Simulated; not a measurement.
# Bands by layer and vacuum level of the (210) face of CsCl-type SnSb (slab Sn6Sb5), part 3 of 3

Aim: the bands that angle-resolved photoemission would see on the (210) face of CsCl-type SnSb (slab Sn6Sb5), and the vacuum level.

DFT, PBEsol, plane-wave PAW, default files, scalar-relativistic (the session's first sound run).

So far, work function, upper face (eV): step 3 (relaxation, PBEsol) 4.01; step 4 (bands by layer, PBEsol) 3.99; step 5 (with spin–orbit coupling, PBEsol spin-orbit) 3.99.

## Step 6: Before relaxation

This step: DFT, PBEsol, plane-wave PAW, default files, scalar-relativistic.

The unrelaxed cell shows how much of the result comes from relaxation.

The input, input.yaml:

```yaml
crystal:
  lattice:
    - [3.502, 0.0, 0.0]
    - [0.0, 7.8307100572, 0.0]
    - [0.0, 0.0, 20.8307100572]
  atoms:
    - { symbol: Sn, position: [0.5, 0.016878058, 0.687960709] }
    - { symbol: Sb, position: [1.0, 0.716878058, 0.650368567] }
    - { symbol: Sn, position: [0.5, 0.416878058, 0.612776425] }
    - { symbol: Sb, position: [1.0, 0.116878058, 0.575184284] }
    - { symbol: Sn, position: [0.5, 0.816878058, 0.537592142] }
    - { symbol: Sb, position: [1.0, 0.516878058, 0.5] }
    - { symbol: Sn, position: [0.5, 0.216878058, 0.462407858] }
    - { symbol: Sb, position: [1.0, 0.916878058, 0.424815716] }
    - { symbol: Sn, position: [0.5, 0.616878058, 0.387223575] }
    - { symbol: Sb, position: [1.0, 0.316878058, 0.349631433] }
    - { symbol: Sn, position: [0.5, 0.016878058, 0.312039291] }
kpoints:
  mp_grid: { grid: [10, 6, 1] }
scf:
  occupations: { method: fermi_dirac, width: 0.05 }
  n_extra_bands: 17
hamiltonian:
  xc: pbesol
  pseudopotentials: { kind: paw }
output:
  forces: true
  write_potential: true
  volumetric_format: []
  dos:
    projected: true
    de: 0.05
    e_range: [-30, 12]
    method: { smearing: { sigma: 0.15, scheme: gaussian } }
  eigenstates:
    kpoints:
      - [0.5, 0.0, 0.0]
      - [0.45833333, 0.0, 0.0]
      - [0.41666667, 0.0, 0.0]
      - [0.375, 0.0, 0.0]
      - [0.33333333, 0.0, 0.0]
      - [0.29166667, 0.0, 0.0]
      # [... 28 more points ...]
      - [0.5, 0.16666667, 0.0]
      - [0.5, 0.08333333, 0.0]
    e_range: [-8.0, 4.0]
    unfold:
      supercell_matrix: [[1, 0, 0], [0, 1, 0], [0, 0, 1]]
      layers:
        axis: 3
        edges: [0.120015, 0.434214, 0.434314, 0.565685, 0.565785, 0.879984]
```

Command:

```sh
> dft run input.yaml --threads 4 --pin off --max-ram 14336MiB --backend cpu --events-out ev --progress --plain --runs-dir out
```

Wall time 64 s (4 threads of Arm Neoverse V1, shared host); peak memory 2.3 GiB; 4.2 min of CPU time.

Numbers from this step:

```yaml
free_energy: -67735.1101 eV
energy_at_zero_smearing: -67735.0811 eV
smearing_term_ts: 0.05805 eV
fermi_energy: 3.782 eV
share_of_occupied_states_in_no_projected_shell: 0.0041 of the occupied states in the window
dos_at_the_fermi_level: 7.091 states/eV/cell
work_function_upper_face: 4.155 eV
work_function_lower_face: 4.155 eV
```

A(k,E), total over k along the path and E. Zero: Fermi level.

Values in eV⁻¹, 12 rows by 16 columns, each cell a mean:
```
3.8 4.7 2.9 2.1 3.7 3.5 3.0 3.2 3.4 4.6 3.5 3.5 3.2 1.9 3.4 3.7
4.0 3.3 3.3 3.4 3.0 3.1 3.4 2.9 2.8 3.2 2.5 2.0 3.2 4.2 3.3 4.3
4.5 3.5 2.4 2.1 2.6 4.3 3.2 3.7 3.1 3.0 3.7 2.7 2.3 3.1 2.9 4.0
3.4 3.2 2.5 2.5 3.0 2.2 3.5 3.6 3.2 2.0 2.5 4.0 3.4 2.4 3.2 3.5
3.3 2.9 3.3 3.8 3.1 2.4 2.5 1.9 2.2 2.4 2.7 2.9 2.6 2.4 3.5 3.8
2.0 2.4 3.7 4.1 4.0 3.7 3.0 2.6 2.6 2.5 3.3 3.2 3.2 3.3 2.9 1.6
1.4 2.6 2.8 3.3 2.4 1.9 1.1 1.4 2.0 3.1 1.7 2.3 3.1 3.3 2.0 1.8
2.0 2.4 3.7 2.5 1.0 1.1 1.3 1.1 1.1 1.7 2.3 2.2 3.2 3.4 2.9 1.6
3.7 3.1 1.8 0.9 2.3 2.5 2.3 1.3 1.1 1.2 3.1 3.8 3.3 2.9 2.5 3.6
2.2 1.3 0.2 0.9 0.1 0.1 0.7 1.6 1.2 1.5 0.9 1.1 1.8 2.1 2.9 2.4
2.4 2.3 2.0 1.1 1.0 1.0 1.0 1.4 2.0 1.9 3.1 2.3 1.1 1.1 1.8 2.6
1.9 2.7 2.5 1.7 1.1 1.0 1.4 2.1 2.6 2.6 1.6 2.5 2.1 1.4 0.8 1.4
```
Columns: k along the path (Å⁻¹) from 0 to 2.60 (not evenly spaced); rows upwards: E (eV) from -7.7 to 3.60.

Peaks of A(k,E) at the labelled points: for each region the eleven nearest the zero at most, each over 6 % of that point's highest, and the highest may be left out; weight and spread sum the levels within three half widths or 0.3 eV, so near peaks share levels. Peaks of the spectral function, the first 40 of 132 rows:

```csv
point,weight on,E (eV),A (1/eV),weight near the peak,rms spread of levels (eV)
X,total,-1.54,4.255,1,0
X,total,-1.06,4.459,1,0
X,total,-0.66,4.876,2,0.145
X,total,-0.36,8.486,2,0.01
X,total,0.02,4.718,1,0
X,total,0.54,8.425,2,0.002
X,total,1.02,7.787,3,0.098
X,total,1.2,5.81,3,0.098
X,total,1.54,5.053,2,0.14
X,total,1.82,5.632,3,0.193
X,total,2.14,8.944,3,0.071
X,top,-1.54,1.685,0.4,0
X,top,-1.06,1.467,0.323,0
X,top,-0.66,1.859,0.747,0.145
X,top,-0.36,3.097,0.732,0.01
X,top,0.02,1.517,0.317,0
X,top,0.54,2.526,0.594,0.002
X,top,1,2.344,0.861,0.098
X,top,1.2,1.614,0.861,0.098
X,top,1.54,1.939,0.813,0.14
X,top,1.82,2.303,1.218,0.191
X,top,2.02,2.778,1.598,0.14
X,middle,-1.54,0.883,0.2,0
X,middle,-1.06,1.524,0.353,0
X,middle,-0.66,1.156,0.506,0.144
X,middle,-0.36,2.287,0.534,0.01
X,middle,0.02,1.68,0.364,0
X,middle,0.52,3.38,0.812,0.002
X,middle,1.04,3.214,1.277,0.095
X,middle,1.2,2.578,1.277,0.095
X,middle,1.52,1.176,0.373,0.139
X,middle,1.82,1.021,0.563,0.201
X,middle,2.14,2.007,0.644,0.068
Γ,total,-1.9,4.527,1,0
Γ,total,-1.54,8.495,2,0.001
Γ,total,-1.2,4.849,2,0.142
Γ,total,-0.92,4.621,2,0.142
Γ,total,-0.46,4.335,1,0
Γ,total,0.16,4.837,2,0.094
Γ,total,0.34,4.847,2,0.094
```

Simulated valence spectra by photon energy, shown to 13 eV, since a deeper line would dwarf them at some energies; the 100 % can be that line's tail at the edge; this run's widths, added to any smearing of the DOS itself: Gaussian 0.15 eV, Lorentzian 0.2 eV plus 0.05 an eV of depth. The intensity by binding energy, zero at the Fermi level; values in % of the maximum within 13 eV:

| binding energy (eV) | 21.2 eV | 60 eV | 1486.7 eV | 8047.8 eV |
| --- | --- | --- | --- | --- |
| -1.0 | 3.25 | 18.3 | 8.22 | 4.23 |
| -0.5 | 6.76 | 20.0 | 11.7 | 7.29 |
| 0.0 | 51.0 | 33.6 | 51.7 | 43.8 |
| 0.5 | 86.1 | 45.1 | 84.3 | 73.7 |
| 1.0 | 99.5 | 50.6 | 99.8 | 89.7 |
| 1.5 | 95.2 | 50.5 | 97.2 | 88.1 |
| 2.0 | 73.7 | 45.9 | 79.7 | 72.6 |
| 2.5 | 76.3 | 48.8 | 85.0 | 78.5 |
| 3.0 | 68.9 | 47.8 | 77.7 | 70.9 |
| 3.5 | 75.6 | 51.4 | 85.2 | 78.0 |
| 4.0 | 68.4 | 50.5 | 79.6 | 72.8 |
| 4.5 | 65.6 | 51.4 | 79.9 | 74.4 |
| 5.0 | 38.8 | 44.6 | 55.2 | 50.9 |
| 5.5 | 26.8 | 44.8 | 52.5 | 52.4 |
| 6.0 | 20.1 | 49.8 | 61.3 | 67.7 |
| 6.5 | 23.2 | 58.2 | 80.4 | 93.2 |
| 7.0 | 26.7 | 62.0 | 86.3 | 99.3 |
| 7.5 | 24.9 | 61.7 | 78.3 | 87.7 |
| 8.0 | 22.9 | 61.9 | 71.9 | 78.5 |
| 8.5 | 21.8 | 64.7 | 71.9 | 77.8 |
| 9.0 | 19.0 | 67.1 | 69.3 | 74.0 |
| 9.5 | 15.8 | 69.4 | 65.9 | 69.1 |
| 10.0 | 14.4 | 72.3 | 64.0 | 65.4 |
| 10.5 | 13.7 | 75.6 | 62.9 | 62.2 |
| 11.0 | 10.7 | 79.6 | 62.4 | 59.8 |
| 11.5 | - | 83.6 | 59.3 | 54.1 |
| 12.0 | - | 88.3 | 55.6 | 47.6 |
| 12.5 | - | 93.5 | 49.5 | 37.4 |

Maxima picked by a test of local sharpness, so broad peaks and shoulders can be missing; peaks within 0.45 eV of a curve's cut are left out. Valence peaks, by row:

```
photon energy (eV)  binding energy (eV)  height (% of the maximum within 13 eV)  main shell  its share (%)
              21.2                 7.15                                    27.3       Sb 5p          71.98
              21.2                  3.5                                   75.81       Sb 5p          65.74
              21.2                 2.65                                   78.97       Sb 5p          65.64
              21.2                  1.4                                   97.73       Sb 5p          62.94
              21.2                 0.95                                     100       Sb 5p          59.44
                60                 29.1                                    9111       Sb 4d          99.01
                60                 21.5                                   12219       Sn 4d          99.09
                60                 7.25                                   63.05       Sn 4d          45.52
                60                  4.4                                   51.61       Sn 4d          41.76
                60                 3.55                                    51.5       Sn 4d          40.59
                60                 2.65                                   50.19       Sn 4d           38.2
                60                  1.4                                   51.08       Sn 4d          34.22
              1487                 29.1                                    2591       Sb 4d          99.02
              1487                 21.5                                    3390       Sn 4d          99.03
              1487                10.75                                   63.31       Sb 5s          41.81
              1487                 8.15                                   72.27       Sn 5s          32.51
              1487                  7.1                                   87.06       Sn 5s          44.73
              1487                 5.45                                   52.68       Sn 5s          28.36
              1487                 4.35                                   81.13       Sb 5p          37.91
              1487                  3.5                                    85.4       Sb 5p          41.19
              1487                 2.65                                   88.12       Sb 5p          41.39
              1487                  1.4                                   99.48       Sb 5p          43.45
              1487                    1                                     100       Sb 5p          41.94
              8048                 29.1                                   478.8       Sb 4d          98.98
              8048                 21.5                                   596.1       Sn 4d          98.75
              8048                  8.1                                   78.79       Sn 5s          44.89
              8048                  7.1                                     100       Sn 5s          57.12
              8048                  4.4                                   75.46       Sb 5p          33.95
              8048                  3.5                                   78.18       Sb 5p          37.68
              8048                 2.65                                   81.62       Sb 5p          37.38
              8048                  1.4                                    90.2       Sb 5p          40.08
              8048                    1                                   89.88       Sb 5p          39.06
```

The planar mean, electrostatic potential oscillates, so the rows of the table below give means over windows of 1.59 Å about each position, cut where the curve ends. Its maxima inside the range that stand out by 2 % of the span (Å: eV): 8.1: -4.22, 9.7: -4.30, 11.1: -4.30, 12.7: -4.22. Its minima: 7.4: -6.14, 8.8: -6.51, 10.4: -6.52, 12.0: -6.51, 13.5: -6.14.

From the Fermi level. Table of planar mean, electrostatic potential by z; means over each step:

```csv
z (Å),"planar mean, electrostatic potential (eV)"
0.80,4.15
2.39,4.15
3.98,4.09
5.57,1.86
7.16,-4.33
8.75,-5.32
10.34,-5.34
11.93,-5.33
13.52,-4.66
15.11,1.38
16.70,4.05
18.29,4.15
19.88,4.15
```

Spectra as before, but with a recipe of its own (widths, and in some runs the light), which changes peak heights and what is resolved: Gaussian 0.15 eV, Lorentzian 0.2 eV plus 0.05 times the binding energy, unpolarised light, analyser at 54.7°, emission 30° from the normal, Fermi edge at 77 K; some photon energies differ too.

The two runs compared:

| quantity | this run | base run | difference |
| --- | --- | --- | --- |
| work function, upper face (eV) | 4.1549 | 3.9921 | 0.163 |
| work function, lower face (eV) | 4.1549 | 3.9921 | 0.163 |
| DOS at the Fermi level (states/eV/cell) | 7.0912 | 6.708 | 0.383 |

The two runs differ clearly in the work function, upper face: 4.15 eV against 3.99 eV.

## Step 7: What came out

```
work function : 3.99 eV
```

In words: The Fermi level of the (210) face of CsCl-type SnSb (slab Sn6Sb5) lies 3.99 eV below the vacuum. No level with weight over 0.3 between −3.0 and 3.0 eV at the labelled points has over 36 % of its weight in the top region and under 6 % in the middle, the test used here for a surface state; levels near these limits can still be surface states of a thicker slab. At 21.2 eV the valence spectrum has its highest listed peaks within 10.8 eV at 0.8 eV (Sb 5p), 1.9 eV (Sb 5p) and 2.9 eV (Sb 5p). At 1486.7 eV the valence spectrum has its highest listed peaks within 13 eV at 0.8 eV (mixed, Sb 5p leading), 1.9 eV (mixed, Sb 5p leading), 2.9 eV (mixed, Sb 5p leading), 6.8 eV (Sn 5s) and 9.8 eV (Sb 5s), and the deeper Sn 4d line at 21.6 eV is higher still (without the spin–orbit splitting that a measurement shows). The shell named is the one with most of the intensity, cross sections included, not always the one with most states there. With spin-orbit coupling on, the work function stays within 0.02 eV. With the starting positions, the work function moves from 3.99 to 4.15 eV. Semilocal functionals put filled localised shells such as Sn 4d too near the top of the filled states. Small or evenly spaced maxima in the DOS and spectra can be ripples of the k-mesh or the slab's few quantum-well levels. The slab's own atoms span 9.2 Å, so bulk bands appear as a few quantum-well levels, and states of the two faces can mix.

[Logs are printed without paths, hosts, clocks, repeated set-up lines and the standing remarks that a program may print on its own settings, such as how far it seeks lower states.]

[Hosts, paths, dates, database ids (printed as entryN), source tags and the programs' standing remarks are cut or masked in the printed files.]

[Maps of the electrostatic potential energy from the program leave out the sawtooth potential of an applied field or a dipole correction, so their vacuum need not be flat; work functions include it.]
